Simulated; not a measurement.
**VS4 (C2/c) as a reference phase**

Wanted: VS4 (C2/c) at rest, in the settings of the defect cells.

Method: plane-wave PAW DFT, PBEsol; relaxation of a reference phase for chemical potentials; PAW set soft_1.

## (1) The starting structure

It takes space group C2/c (No. 15, monoclinic). The conventional cell has a = 12.933 Å, b = 10.756 Å, c = 7.011 Å, α = 90.00°, β = 113.80°, γ = 90.00°. V has 8 S at 2.37 to 2.55 Å nearest. Nearest to S lie 1 S at 2.02 Å and 2 V at 2.37 to 2.38 Å. Nearest to S lie 1 S at 2.02 Å and 2 V at 2.37 Å. S has 1 S at 2.01 Å and 2 V at 2.39 to 2.55 Å nearest. Nearest to S lie 1 S at 2.01 Å and 2 V at 2.39 to 2.55 Å. Farther neighbours and most contacts between anions are not listed.

## (2) Reference phase

Cell and atoms are relaxed together, until forces and stress fall under their thresholds.

pbesol/input.yaml

```yaml
crystal:
  lattice:
    - [6.4665161, -5.3778955, 0.0]
    - [6.4665161, 5.3778955, 0.0]
    - [-2.8298129, 0.0, 6.4150345]
  atoms:
    - { symbol: V, position: [0.38444175, 0.88594782, 0.38499784] }
    - { symbol: V, position: [0.61555825, 0.11405218, 0.61500216] }
    - { symbol: V, position: [0.11405218, 0.61555825, 0.11500216] }
    - { symbol: V, position: [0.88594782, 0.38444175, 0.88499784] }
    - { symbol: S, position: [0.82512085, 0.6805934, 0.955667] }
    - { symbol: S, position: [0.03044396, 0.42319265, 0.24311064] }
    - { symbol: S, position: [0.17487915, 0.3194066, 0.044333] }
    - { symbol: S, position: [0.57680735, 0.96955604, 0.25688936] }
    - { symbol: S, position: [0.66758235, 0.35174937, 0.53321541] }
    - { symbol: S, position: [0.18616385, 0.87369241, 0.05279215] }
    - { symbol: S, position: [0.87369241, 0.18616385, 0.55279215] }
    - { symbol: S, position: [0.42319265, 0.03044396, 0.74311064] }
    - { symbol: S, position: [0.96955604, 0.57680735, 0.75688936] }
    - { symbol: S, position: [0.35174937, 0.66758235, 0.03321541] }
    - { symbol: S, position: [0.81383615, 0.12630759, 0.94720785] }
    - { symbol: S, position: [0.12630759, 0.81383615, 0.44720785] }
    - { symbol: S, position: [0.33241765, 0.64825063, 0.46678459] }
    - { symbol: S, position: [0.6805934, 0.82512085, 0.455667] }
    - { symbol: S, position: [0.64825063, 0.33241765, 0.96678459] }
    - { symbol: S, position: [0.3194066, 0.17487915, 0.544333] }
basis:
  ecutwfc: 420
  xc_grid: 2
hamiltonian:
  xc: pbesol
  pseudopotentials: { kind: paw, paw: { folder: soft_1 }, xc_functional: pbe }
kpoints:
  mp_grid: { grid: [4, 4, 4] }
scf:
  occupations: { method: fermi_dirac, width: 0.01 }
  max_iter: 150
output:
  forces: true
  stress: true
relax:
  f_tol: 0.01
  max_steps: 60
  cell: {}
checkpoint:
  write: "../pbesol.run"
  compress: false
  write_wavefunctions: false
  write_every: 100000
```

Started as:

```
dft run input.yaml --threads 4 --pin off --max-ram 7536MiB --backend cpu --events-out ev --progress --plain --runs-dir out
```

Numbers of over 12 decimals in the logs are rounded to 6 here.

Output:

```text
[... repeated set-up lines and file paths are left out, and long positions are rounded to six places ...]
Engine: dft, x86_64-unknown-linux-gnu
Pseudopotentials: kind: paw
Pseudopotential: V, paw, valence charge 13, recommended cutoff 420 eV (normal), soft_1/V.paw
Pseudopotential: S, paw, valence charge 6, recommended cutoff 420 eV (normal), soft_1/S.paw
Functional definition: PBEsol
  exchange = pbesol_x
  correlation = pbesol_c
Crystal: 20 atoms, lattice volume = 446.182 Å³
Basis set: ecut = 420 eV, 8697 PW (Γ), exchange–correlation on 120×120×96 points (8 copies of the dense FFT grid, shifted against one another)
Bands: 94, of which v1, the nominal top of the filled ones, is band 74 counted from 1 (73 counted from 0)
Symmetry: 4 space group operations
Space group: C2/c (ITA 15), of the structure as read, at distance tolerance 7.6e-5 Å
k-points: 24 of 64
Non-local potential: V, projectors of the file, l = 0: 3, l = 1: 2, l = 2: 3, l = 3: 1
Non-local potential: S, projectors of the file, l = 0: 2, l = 1: 2, l = 2: 1
PAW form: soft (Blöchl's): semilocal exchange-correlation on the pseudo side does not see the compensation charge
PAW frozen core: V, regenerated for the run's functional, and the local potential with it (the file was generated under x = pbe(κ = 0.804, μ = 0.219515), c = pbe(β = 0.066725))
PAW frozen core: S, regenerated for the run's functional, and the local potential with it (the file was generated under x = pbe(κ = 0.804, μ = 0.219515), c = pbe(β = 0.066725))
PAW one-centre angular grid: V, 590 points (default); XC on 64 Gauss nodes
PAW one-centre angular grid: S, 110 points (default); XC on 64 Gauss nodes
Initial density: superposition of atomic densities (chi_scale 0.1, normalization cell, long waves kept (reshape's long-wave potential 0.07 eV rms))
Initial wavefunctions: pseudopotential atomic-orbital guess
Functional: x = pbesol(κ = 0.804, μ = 0.123457), c = pbesol(β = 0.046)
SCF iter   1: F=—  HF=-25754.022896 eV  |F-HF|=—  |Δ(HF+E_count)|=         —  Δρ=2.39e-1  dr2=5.48e2  ethr=3.10e-3  ⟨swp⟩=6.5  Hψ=10600  notcnv=0  defer=12
preconditioner: auto → Resta (q_TF=auto, 2.270 Å⁻¹)  ε∞=7.4  [insulator: Δε(μ)=0.238 eV  Ē_g=7.500 eV  σ=0.010 eV  W_gap=1.00  n_scr=84 (ndim 8)  ℏωp=18.9 eV  f_vac=0.033  D(μ)=0.00/eV (n_scr^D=0)  ε∞_Penn≈7.4]
SCF iter   2: F=—  HF=-25802.001383 eV  |F-HF|=—  |Δ(HF+E_count)|=    4.80e1  Δρ=2.46e-1  dr2=3.88e2  ethr=3.10e-3  ⟨swp⟩=8.5  Hψ=7420  notcnv=0  defer=340
SCF iter   3: F=—  HF=-25728.580440 eV  |F-HF|=—  |Δ(HF+E_count)|=    7.34e1  Δρ=1.32e-1  dr2=1.13e2  ethr=3.10e-3  ⟨swp⟩=5.9  Hψ=5291  notcnv=0  defer=292
SCF iter   4: F=—  HF=-25730.435895 eV  |F-HF|=—  |Δ(HF+E_count)|=    1.86e0  Δρ=1.99e-1  dr2=2.81e2  ethr=3.10e-3  ⟨swp⟩=4.0  Hψ=5650  notcnv=0  defer=300  recentre
SCF iter   5: F=—  HF=-25714.916618 eV  |F-HF|=—  |Δ(HF+E_count)|=    1.55e1  Δρ=6.63e-2  dr2=2.77e1  ethr=3.10e-3  ⟨swp⟩=5.6  Hψ=5323  notcnv=0  defer=282
SCF iter   6: F=—  HF=-25711.576459 eV  |F-HF|=—  |Δ(HF+E_count)|=    3.34e0  Δρ=1.86e-2  dr2=2.28e0  ethr=3.10e-3  ⟨swp⟩=4.1  Hψ=4762  notcnv=0  defer=291
SCF iter   7: F=—  HF=-25711.352445 eV  |F-HF|=—  |Δ(HF+E_count)|=   2.24e-1  Δρ=3.97e-3  dr2=1.10e-1  ethr=1.54e-3  ⟨swp⟩=3.3  Hψ=3016  notcnv=0  defer=295
SCF iter   8: F=—  HF=-25711.361620 eV  |F-HF|=—  |Δ(HF+E_count)|=   9.17e-3  Δρ=4.83e-3  dr2=1.69e-1  ethr=7.45e-5  ⟨swp⟩=4.3  Hψ=3347  notcnv=0  defer=295
SCF iter   9: F=—  HF=-25711.348463 eV  |F-HF|=—  |Δ(HF+E_count)|=   1.32e-2  Δρ=2.70e-3  dr2=4.68e-2  ethr=7.45e-5  ⟨swp⟩=3.3  Hψ=2951  notcnv=0  defer=295
SCF iter  10: F=—  HF=-25711.343719 eV  |F-HF|=—  |Δ(HF+E_count)|=   4.74e-3  Δρ=1.78e-4  dr2=1.72e-4  ethr=3.16e-5  ⟨swp⟩=4.2  Hψ=2851  notcnv=0  defer=295
SCF iter  11: F=—  HF=-25711.343702 eV  |F-HF|=—  |Δ(HF+E_count)|=   1.69e-5  Δρ=9.62e-5  dr2=6.79e-5  ethr=1.16e-7  ⟨swp⟩=3.1  Hψ=4486  notcnv=0  defer=295
SCF iter  12: F=—  HF=-25711.343847 eV  |F-HF|=—  |Δ(HF+E_count)|=   1.45e-4  Δρ=2.37e-5  dr2=2.92e-6  ethr=4.59e-8  ⟨swp⟩=2.0  Hψ=3072  notcnv=0  defer=295
SCF iter  13: F=—  HF=-25711.343847 eV  |F-HF|=—  |Δ(HF+E_count)|=   2.48e-7  Δρ=5.80e-6  dr2=1.57e-7  ethr=1.97e-9  ⟨swp⟩=2.1  Hψ=3291  notcnv=0  defer=295
SCF iter  14: F=-25711.343847 eV  HF=-25711.343847 eV  |F-HF|=1.80e-8  |Δ(HF+E_count)|=   3.02e-8  Δρ=2.47e-6  dr2=3.91e-8  ethr=6.76e-11  ⟨swp⟩=5.0  Hψ=8210  notcnv=0
SCF 1 converged in 14 iterations: F = -25711.343847 eV  dr2 = 3.91e-8
  greatest PAW one-centre occupation: 1.000 electrons in one spin orbital (limit 2), on the V atom at site 3 (counted from 0), in its partial waves of l = 0
relax step   1: F+E_penalty+E_count = -25711.34384695 eV  Δ(F+E_penalty+E_count) = +0.000e0 eV  max|allowed force component| = 2.395e-1 eV/Å  Δτ_max = 0.0000 Å  P = -1.431 GPa  Ω = 446.182 Å³  (14 SCF iters, dr2 threshold 1.00e-7 eV, accepted)
[... the SCF cycles and remarks between the steps are left out from here to the last step ...]
relax step   2: F+E_penalty+E_count = -25711.45852884 eV  Δ(F+E_penalty+E_count) = -1.147e-1 eV  max|allowed force component| = 1.136e-1 eV/Å  Δτ_max = 0.0359 Å  P = -0.086 GPa  Ω = 422.929 Å³  energy of the carried Pulay correction = +7.048e-3 eV  (8 SCF iters, dr2 threshold 2.00e-6 eV, accepted)
relax step   3: F+E_penalty+E_count = -25711.48326378 eV  Δ(F+E_penalty+E_count) = -2.473e-2 eV  max|allowed force component| = 2.958e-2 eV/Å  Δτ_max = 0.0183 Å  P = +0.023 GPa  Ω = 421.920 Å³  energy of the carried Pulay correction = +7.362e-3 eV  (6 SCF iters, dr2 threshold 2.00e-6 eV, accepted)
relax step   4: F+E_penalty+E_count = -25711.48648226 eV  Δ(F+E_penalty+E_count) = -3.218e-3 eV  max|allowed force component| = 1.643e-2 eV/Å  Δτ_max = 0.0096 Å  P = +0.029 GPa  Ω = 418.942 Å³  energy of the carried Pulay correction = +8.294e-3 eV  (8 SCF iters, dr2 threshold 7.56e-8 eV, accepted)
relax step   5: F+E_penalty+E_count = -25711.48244728 eV  Δ(F+E_penalty+E_count) = +4.035e-3 eV  max|allowed force component| = 6.553e-2 eV/Å  Δτ_max = 0.0488 Å  P = +0.057 GPa  Ω = 417.837 Å³  energy of the carried Pulay correction = +8.642e-3 eV  (9 SCF iters, dr2 threshold 2.04e-8 eV, rejected (line search))
relax step   6: F+E_penalty+E_count = -25711.48923656 eV  Δ(F+E_penalty+E_count) = -2.754e-3 eV  max|allowed force component| = 2.837e-2 eV/Å  Δτ_max = 0.0224 Å  P = +0.033 GPa  Ω = 417.835 Å³  energy of the carried Pulay correction = +8.643e-3 eV  (11 SCF iters, accepted)
relax step   7: F+E_penalty+E_count = -25711.48991356 eV  Δ(F+E_penalty+E_count) = -6.770e-4 eV  max|allowed force component| = 4.686e-3 eV/Å  Δτ_max = 0.0162 Å  P = +0.006 GPa  Ω = 418.460 Å³  energy of the carried Pulay correction = +8.446e-3 eV  (8 SCF iters, dr2 threshold 5.03e-8 eV, accepted)
relax step   8: F+E_penalty+E_count = -25711.49027293 eV  Δ(F+E_penalty+E_count) = -3.594e-4 eV  max|allowed force component| = 9.193e-3 eV/Å  Δτ_max = 0.0221 Å  P = -0.002 GPa  Ω = 418.903 Å³  energy of the carried Pulay correction = +8.307e-3 eV  (10 SCF iters, accepted)
relax step   9: F+E_penalty+E_count = -25711.49019582 eV  Δ(F+E_penalty+E_count) = +7.711e-5 eV  max|allowed force component| = 1.208e-2 eV/Å  Δτ_max = 0.0119 Å  P = +0.011 GPa  Ω = 419.434 Å³  energy of the carried Pulay correction = +8.140e-3 eV  (10 SCF iters, accepted)
relax step  10: F+E_penalty+E_count = -25711.49016044 eV  Δ(F+E_penalty+E_count) = +3.538e-5 eV  max|allowed force component| = 7.712e-3 eV/Å  Δτ_max = 0.0040 Å  P = +0.004 GPa  Ω = 419.690 Å³  energy of the carried Pulay correction = +8.060e-3 eV  (7 SCF iters, dr2 threshold 9.12e-9 eV, accepted)
Initial wavefunctions: pseudopotential atomic-orbital guess (no wavefunctions were taken with the density)
iter 1 solved again at ethr=1.10e-6 eV; its pass at ethr=3.10e-3 eV (dr2=1.63e-3 eV) is discarded
SCF iter   1: F=—  HF=-25711.482880 eV  |F-HF|=—  |Δ(HF+E_count)|=         —  Δρ=1.15e-4  dr2=3.14e-6  ethr=1.10e-6  ⟨swp⟩=4.0  Hψ=18539  notcnv=0
eigensolver tolerance schedule: the retry pair's looser diagonalisation over-reported the residual by 518.08 of it (diagonalisation noise at 0.23 of the residual, at the tolerance the schedule requests for it); [...]
SCF iter   2: F=—  HF=-25711.483414 eV  |F-HF|=—  |Δ(HF+E_count)|=   5.35e-4  Δρ=7.13e-5  dr2=1.03e-5  ethr=2.12e-9  ⟨swp⟩=3.0  Hψ=4549  notcnv=0
SCF iter   3: F=—  HF=-25711.483492 eV  |F-HF|=—  |Δ(HF+E_count)|=   7.76e-5  Δρ=4.79e-5  dr2=8.65e-6  ethr=2.12e-9  ⟨swp⟩=2.0  Hψ=3919  notcnv=0
SCF iter   4: F=—  HF=-25711.483530 eV  |F-HF|=—  |Δ(HF+E_count)|=   3.77e-5  Δρ=4.35e-6  dr2=8.02e-8  ethr=2.12e-9  ⟨swp⟩=2.0  Hψ=3775  notcnv=0
SCF iter   5: F=—  HF=-25711.483530 eV  |F-HF|=—  |Δ(HF+E_count)|=   1.04e-7  Δρ=1.23e-6  dr2=7.27e-9  ethr=5.42e-11  ⟨swp⟩=2.0  Hψ=4032  notcnv=0
SCF iter   6: F=—  HF=-25711.483530 eV  |F-HF|=—  |Δ(HF+E_count)|=   3.19e-9  Δρ=3.20e-7  dr2=4.91e-10  ethr=4.91e-12  ⟨swp⟩=2.0  Hψ=4033  notcnv=0
SCF iter   7: F=—  HF=-25711.483530 eV  |F-HF|=—  |Δ(HF+E_count)|=  5.82e-10  Δρ=1.62e-7  dr2=2.32e-10  ethr=1.00e-12  ⟨swp⟩=5.0  Hψ=8287  notcnv=0
SCF iter   8: F=-25711.483530 eV  HF=-25711.483530 eV  |F-HF|=0.00e0  |Δ(HF+E_count)|=  3.64e-11  Δρ=3.29e-8  dr2=8.67e-12  ethr=1.00e-12  ⟨swp⟩=4.0  Hψ=6528  notcnv=0
SCF 11 converged in 8 iterations: F = -25711.483530 eV  dr2 = 8.67e-12
relax step  11: F+E_penalty+E_count = -25711.48352976 eV  Δ(F+E_penalty+E_count) = +6.631e-3 eV  max|allowed force component| = 7.741e-3 eV/Å  Δτ_max = 0.0000 Å  P = -0.000 GPa  Ω = 419.690 Å³  stress off target by 1.34e-2 GPa  SCF on the basis re-selected at this cell (its energy is not comparable with the rows above)  (8 SCF iters)
basis re-selected at this cell: Δ(F+E_penalty+E_count) = +6.631e-3 eV, ΔP = -0.005 GPa vs the last step (what re-selecting the basis moved, of the pressure what is left beyond the Pulay correction that the steps carried, after the strain that the cell walked [...]
SCF converged after 8 iterations
Free energy (F): -25711.483530 eV
Harris-Foulkes:  -25711.483530 eV  (|F-HF|=0.00e0)
Internal energy: -25711.483530 eV  (E = F + TS)
E sigma→0 (E₀):  -25711.483530 eV
Fermi energy:    6.971797 eV
--- Per-component energies (eV) ---
  E_band       = -1218.419218
  E_kinetic    = 2877.841274
  E_local      = -12389.077237  (includes V_loc(G=0)·N_el)
  E_nonlocal   = 893.024714
  E_hartree    = 5154.752815
  E_xc         = -1863.235278
  E_vxc        = -1899.122169  (∫ρ·V_xc dr)
  E_paw        = -13876.458442  (= ΣΔE_a)
  E_vpaw       = -1010.595776  (= ΣTr[D̂ρ^β])
  E_aug_tail   = 0.004107  (compensation charges beyond the density's cutoff)
  E_ewald      = -6509.925391
  E_core_change = 1.589907  (= ΣΔE_core)
  E_smearing   = -0.000000  (= −TS)
  E_closure    = 0.000000  (closes the sum)
  Σ components = -25711.483530   (vs F -25711.483530, Δ=0.00e0)
--- Forces (eV/Å), atoms counted from 1 ---
  atom   1  V      0.00687626    -0.00133204     0.00774098
  atom   2  V     -0.00687626     0.00133204    -0.00774098
  atom   3  V     -0.00687626    -0.00133204    -0.00774098
  atom   4  V      0.00687626     0.00133204     0.00774098
  atom   5  S     -0.00226253    -0.00143527     0.00170091
  atom   6  S     -0.00040956     0.00120938     0.00164666
  atom   7  S      0.00226253     0.00143527    -0.00170091
  atom   8  S      0.00040956     0.00120938    -0.00164666
  atom   9  S      0.00213740     0.00334824    -0.00130322
  atom  10  S      0.00093790     0.00361595    -0.00284202
  atom  11  S      0.00093790    -0.00361595    -0.00284202
  atom  12  S     -0.00040956    -0.00120938     0.00164666
  atom  13  S      0.00040956    -0.00120938    -0.00164666
  atom  14  S      0.00213740    -0.00334824    -0.00130322
  atom  15  S     -0.00093790    -0.00361595     0.00284202
  atom  16  S     -0.00093790     0.00361595     0.00284202
  atom  17  S     -0.00213740    -0.00334824     0.00130322
  atom  18  S     -0.00226253     0.00143527     0.00170091
  atom  19  S     -0.00213740     0.00334824     0.00130322
  atom  20  S      0.00226253    -0.00143527    -0.00170091
  max |Σ_I F_I| component: 2.17e-18 eV/Å
--- Stress (GPa, compression-positive) ---
        0.005132       0.000000      -0.009291
        0.000000      -0.008438      -0.000000
       -0.009291      -0.000000       0.002992
  P = ⅓ Tr σ = -0.0001 GPa (-0.001 kbar)
--- Relaxed structure (10 steps of the walk, 9 accepted, 1 SCFs on fresh bases) ---
  F+E_penalty+E_count = -25711.48352976 eV   max|allowed force component| = 7.741e-3 eV/Å   (the final SCF, on the basis selected at the relaxed cell)
  cell:  # Å, volume = 419.6900 Å³
    - [6.507970, -5.145300, -0.092169]
    - [6.507970, 5.145300, -0.092169]
    - [-2.939388, 2.3682372396796525e-17, 6.308379]
  atoms:
    - { symbol: V, position: [0.383634, 0.884234, 0.383835] }
    - { symbol: V, position: [0.616366, 0.115766, 0.616165] }
    - { symbol: V, position: [0.115766, 0.616366, 0.116165] }
    - { symbol: V, position: [0.884234, 0.383634, 0.883835] }
    - { symbol: S, position: [0.818426, 0.686834, 0.955853] }
    - { symbol: S, position: [0.035620, 0.430110, 0.249540] }
    - { symbol: S, position: [0.181574, 0.313166, 0.044147] }
    - { symbol: S, position: [0.569890, 0.964380, 0.250460] }
    - { symbol: S, position: [0.657751, 0.353541, 0.531621] }
    - { symbol: S, position: [0.175078, 0.871482, 0.048276] }
    - { symbol: S, position: [0.871482, 0.175078, 0.548276] }
    - { symbol: S, position: [0.430110, 0.035620, 0.749540] }
    - { symbol: S, position: [0.964380, 0.569890, 0.750460] }
    - { symbol: S, position: [0.353541, 0.657751, 0.031621] }
    - { symbol: S, position: [0.824922, 0.128518, 0.951724] }
    - { symbol: S, position: [0.128518, 0.824922, 0.451724] }
    - { symbol: S, position: [0.342249, 0.646459, 0.468379] }
    - { symbol: S, position: [0.686834, 0.818426, 0.455853] }
    - { symbol: S, position: [0.646459, 0.342249, 0.968379] }
    - { symbol: S, position: [0.313166, 0.181574, 0.544147] }
```

Wall time 2 min (4 threads of Intel Xeon 6975P-C (Granite Rapids), shared host); peak memory 1.7 GiB.

This run has no spin polarisation, although V can carry a moment.

Relaxation path:

```csv
step,energy less that of the first step (eV),largest force component (eV/Å),pressure (GPa),volume (Å³)
1,0.0000,0.2395,-1.43,446.18
2,-0.1147,0.1136,-0.09,422.93
3,-0.1394,0.0296,0.02,421.92
4,-0.1426,0.0164,0.03,418.94
5,-0.1386,0.0655,0.06,417.84
6,-0.1454,0.0284,0.03,417.83
7,-0.1461,0.0047,0.01,418.46
8,-0.1464,0.0092,0.00,418.90
9,-0.1463,0.0121,0.01,419.43
10,-0.1463,0.0077,0.00,419.69
11*,-0.1397,0.0077,0.00,419.69
```

Relaxation steps marked * repeat the geometry before them on a plane-wave basis chosen anew for their cell, so energy and pressure can jump there. Relaxation step 5 was tried and not accepted.

The run keeps the 4 symmetry operations that it works with, so distortions that break them were not tested.

```csv
cell as run,before,after,change
a (Å),8.411,8.297,-1.4 %
b (Å),8.411,8.297,-1.4 %
c (Å),7.011,6.960,-0.7 %
α (°),108.08,109.96,+1.7 %
β (°),108.08,109.96,+1.7 %
γ (°),79.50,76.66,-3.6 %
volume (Å³/atom),22.31,20.98,-5.9 %
```

The atoms that moved most (Å, as changes of fractional coordinates times the final cell):

```csv
atom,dx,dy,dz,length
S15,0.073,-0.046,0.027,0.091
S10,-0.073,0.046,-0.027,0.091
S16,0.073,0.046,0.027,0.091
S11,-0.073,-0.046,-0.027,0.091
S9,-0.048,0.060,-0.009,0.077
S14,-0.048,-0.060,-0.009,0.077
S17,0.048,-0.060,0.009,0.077
S19,0.048,0.060,0.009,0.077
```

The relaxed structure:

```xyz
20
Lattice="6.5080 -5.1453 -0.0922 6.5080 5.1453 -0.0922 -2.9394 0.0000 6.3084" Properties=species:S:1:pos:R:3 pbc="T T T"
V     7.1230    2.5757    2.3045
V     2.9535   -2.5757    3.8195
V     4.4232    2.5757    0.6653
V     5.6533   -2.5757    5.4587
S     6.9866   -0.6771    5.8911
S     2.2975    2.0298    1.5313
S     3.0900    0.6771    0.2329
S     9.2488    2.0298    1.4386
S     5.0188   -1.5652    3.2605
S     6.6691    3.5832    0.2081
S     5.1994   -3.5832    3.3623
S     0.8278   -2.0298    4.6855
S     7.7791   -2.0298    4.5928
S     6.4885    1.5652    0.1063
S     3.4075   -3.5832    5.9160
S     4.8772    3.5832    2.7618
S     5.0577    1.5652    2.8636
S     8.4563    0.6771    2.7370
S     3.5880   -1.5652    6.0178
S     1.6203   -0.6771    3.3871
```

This step gave:

| Quantity | Value |
| --- | --- |
| energy per atom on the program's zero | -1285.5742 eV |

The relaxation ends with a largest force component of 0.0077 eV/Å and a pressure of 0.00 GPa.

## (3) Results

* formation energy from V (bcc) and S (Pnnm): -0.612 eV/atom
* volume per atom, start and end: 22.31 and 20.98 Å³
* cell vectors at the end, lengths: 8.297, 8.297, 6.960 Å

In words: The cell shrank by 5.9 % in volume. From the first step to the last the energy fell by 0.140 eV, across changes of basis, and the largest move was 0.09 Å (S15 and 3 other atoms alike). The energy per atom is on the program's own zero and has a meaning only in differences between runs alike.

[Logs are printed without paths, hosts, clocks, repeated set-up lines and the standing remarks that a program may print on its own settings, such as how far it seeks lower states.]

[Elemental Th, Pa, Ac and Ra were run at their measured lattice, without relaxation.]

[Hosts, paths, dates, database ids (printed as entryN), source tags and the programs' standing remarks are cut or masked in the printed files.]
